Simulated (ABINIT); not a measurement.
# WS2 (Tungstenite): G0W0 with and without spin-orbit coupling, part 2 of 2

Is the spin-orbit change of the gap of WS2 (Tungstenite) the same in DFT and in GW?

ABINIT 10.8.3; PBE and many-body steps on it, plane waves. Known limits of the many-body steps: not at the basis limit; screening head approximate; no spin-orbit coupling in some runs; coarse k mesh.

So far. Step 4 (Scalar-relativistic): The gap on the mesh goes from 1.31 eV to 2.01 eV, a correction of +0.71 eV. Step 5 (Empty states on the mesh, 3×3×1 mesh, 266 bands): On this mesh the gap is 1.233 eV.

### Step 7. With spin-orbit coupling

This step: G0W0 on PBE with spin-orbit coupling, plane waves, norm-conserving pseudopotentials.

run.abi reads:

```
acell 3*1.0 Angstrom
rprim 
  3.153199999992 0.000000000002 0.000000000000
  -1.576599999998 2.730751303206 0.000000000000
  0.000000000000 0.000000000000 12.323000000000
ntypat 2
znucl 74 16
natom 6
typat 1 1 2 2 2 2
xred 
  0.333333333333 0.666666666667 0.250000000000
  0.666666666667 0.333333333333 0.750000000000
  0.333333333333 0.666666666667 0.622500000000
  0.666666666667 0.333333333333 0.122500000000
  0.333333333333 0.666666666667 0.877500000000
  0.666666666667 0.333333333333 0.377500000000
pp_dirpath "pseudos"
pseudos "W.upf, S.upf"
ecut 31
nspinor 2
ngkpt 3 3 1
nshiftk 1
shiftk 0 0 0
kptopt 1
chksymbreak 0
istwfk *1
occopt 1
irdwfk 1
optdriver 4
nband 242
gwcalctyp 0
ecutsigx 31
symsigma 0
nkptgw 2
kptgw 
  0.0000000000 0.0000000000 0.0000000000
  0.3333333333 0.3333333333 0.0000000000
bdgw 
  49 56
  49 56
ecuteps 4.4
irdscr 1
ppmodel 1
indata_prefix "in"
outdata_prefix "out"
tmpdata_prefix "tmp"
```

Started as:

```sh
> OMP_NUM_THREADS=1 mpirun -n 4 abinit run.abi > log
```

Numbers of over 12 decimals in the logs are rounded to 6 here.

The log of the run:

```text
.Version 10.8.3 of ABINIT. v10.8.2 released Aug 2026.

 Symmetries : space group P6_3/m m c (#194); Bravais hP (primitive hexag.)
[... echo of the input left out ...]
== DATASET  1 ==================================================================
-   mpi_nproc: 4, omp_nthreads: 1 (-1 if OMP is not activated)

--- !DatasetInfo
iteration_state: {dtset: 1, }
dimensions: {natom: 6, nkpt: 3, mband: 242, nsppol: 1, nspinor: 2, nspden: 1, mpw: 5917, }
cutoff_energies: {ecut:  31.0, pawecutdg:  -1.0, }
electrons: {nelect:   5.20000000E+01, charge:   0.00000000E+00, occopt:   1.00000000E+00, tsmear:   1.00000000E-02, }

 SIGMA: Calculation of the GW corrections

 Based on a program developped by R.W. Godby, V. Olevano, G. Onida, and L. Reining.
 Incorporated in ABINIT by V. Olevano, G.-M. Rignanese, and M. Torrent.
.Using double precision arithmetic ; gwpc =  8

[... cell and pseudopotentials left out ...]
--------------------------------------------------------------------------------

 ==== K-mesh for the wavefunctions ====
 Number of points in the irreducible wedge :     3
[... list of points left out ...]
 Together with 24 symmetry operations and time-reversal symmetry
 yields     9 points in the full Brillouin Zone.

 ==== Q-mesh for screening function ====
 Number of points in the irreducible wedge :     3
[... list of points left out ...]
 Together with 24 symmetry operations and time-reversal symmetry
 yields     9 points in the full Brillouin Zone.

 vcoul_init : cutoff-mode = AUXILIARY_FUNCTION
 q-points for optical limit:   1
     1)      0.000010    0.000020    0.000030
 setmesh: FFT mesh size selected  =    25x   25x  120
          total number of points  =        75000

 Number of electrons calculated from density =   52.0000; Expected =   52.0000
[...]
number of omega for Sigma on real axis              0
 max omega for Sigma on real axis  [eV]           0.00
 zcut for avoiding poles [eV]                     0.10

 EPSILON^-1 parameters (SCR file):
 dimension of the eps^-1 matrix on file            315
 dimension of the eps^-1 matrix used               315
 number of plane-waves for wavefunctions          5885
 number of bands                                   242
 number of q-points in IBZ                           3
 number of frequencies                               2
 number of real frequencies                          1
 number of imag frequencies                          1

 matrix elements of self-energy operator (all in [eV])

 Perturbative Calculation

--- !SelfEnergy_ee
iteration_state: {dtset: 1, }
kpoint     : [   0.000,    0.000,    0.000, ]
spin       : 1
KS_gap     :    2.187
QP_gap     :    2.587
Delta_QP_KS:    0.400
data: !SigmaeeData |
     Band     E0 <VxcDFT>   SigX SigC(E0)      Z dSigC/dE  Sig(E)    E-E0       E
       49   8.334 -14.394 -15.648   1.527   0.792  -0.263 -14.178   0.216   8.549
       50   8.334 -14.394 -15.648   1.527   0.792  -0.263 -14.178   0.216   8.549
       51   9.534 -15.518 -16.393   1.316   0.788  -0.269 -15.170   0.348   9.882
[...]
--- !SelfEnergy_ee
iteration_state: {dtset: 1, }
kpoint     : [   0.333,    0.333,    0.000, ]
spin       : 1
KS_gap     :    1.649
QP_gap     :    2.395
Delta_QP_KS:    0.746
data: !SigmaeeData |
     Band     E0 <VxcDFT>   SigX SigC(E0)      Z dSigC/dE  Sig(E)    E-E0       E
[...]
55  10.814 -16.345 -11.258  -3.762   0.790  -0.265 -15.298   1.047  11.861
       56  10.814 -16.345 -11.258  -3.762   0.790  -0.265 -15.298   1.047  11.861

== END DATASET(S) ==============================================================
================================================================================

 -outvars: echo values of variables after computation  --------
           etotal      0.0000000000E+00
            nband         242
             nkpt           3
          spgroup         194
 [... the other variables as echoed above ...]

 Calculation completed.
```

Run time: 99 s. Hardware: 4 MPI ranks of Arm Neoverse V1, shared host; peak memory 1.4 GiB.

This step gave:

```
G0W0 gap on the points computed              : 1.921 eV
starting gap on the mesh                     : 1.233 eV
k of the valence top                         : 0, 0, 0
k of the conduction bottom                   : 0.3333, 0.3333, 0
Z at the valence top                         : 0.788
Z at the conduction bottom                   : 0.791
least direct G0W0 gap on the computed points : 2.395 eV
```

Against G0W0 in ABINIT (3×3×1 mesh, 121 bands, screening to 119.7 eV, Godby-Needs plasmon pole), the gap moves by −0.090 eV.

### Step 8. Side by side

Times are wall times on 4 MPI ranks of Arm Neoverse V1, shared host, good to a factor of about two. A run's time includes the screening step that it read.

| run | mesh | bands | screening cutoff (eV) | DFT gap (eV) | gap on the mesh (eV) | direct (eV) | ε∞ used | time |
| --- | --- | --- | --- | --- | --- | --- | --- | --- |
| scalar-relativistic | 3×3×1 | 121 | 119.7 | 1.305 | 2.011 | 2.569 | 18.10 | 19 s |
| with spin-orbit coupling | 3×3×1 | 242 | 119.7 | 1.233 | 1.921 | 2.395 | 18.98 | 2.7 min |

### Step 9. What came out

* scalar-relativistic: 2.011 eV
* with spin-orbit coupling: 1.921 eV
* known limits: not at the basis limit; screening head approximate; no spin-orbit coupling in some runs; coarse k mesh

In words: With spin-orbit coupling: −0.090 eV against scalar-relativistic, −0.072 eV of it in the start. Bands and cutoff are finite, so the gap is not at the basis limit. The miss can reach some tenths of an eV and take either sign; the mesh is an error of its own. In the G0W0 runs levels were corrected at 2 k points alone, so a gap called «on the mesh» is the least over those, and an edge elsewhere would be missed. A denser mesh or path gives a starting gap of 0.98 eV: the GW mesh misses a band edge, so its gaps are not the fundamental one. The 3×3×1 mesh is coarse for this cell, which bears on the long-range parts of exchange and screening. The long-wavelength limit of the screening leaves out the non-local commutator, which shifts ε∞.

[Paths, hosts, dates, memory and timing lines, banners, echoed tables and standing remarks are left out of the program output.]

[Logs are printed without paths, hosts, clocks, repeated set-up lines and the standing remarks that a program may print on its own settings, such as how far it seeks lower states.]

[Runs of the session that timed out or met a known fault of the program may be left out.]

[Hosts, paths, dates, database ids (printed as entryN), source tags and the programs' standing remarks are cut or masked in the printed files.]

[G0W0 gaps are taken among the corrected bands and points alone; a level outside them can change the order at an edge.]

[Where the unnamed code stands beside ABINIT at settings called matched, ABINIT's density can come from a denser mesh and the files from another edition; pairs whose starting gaps differed by over 0.03 eV were left out, so agreement reads better than it is.]
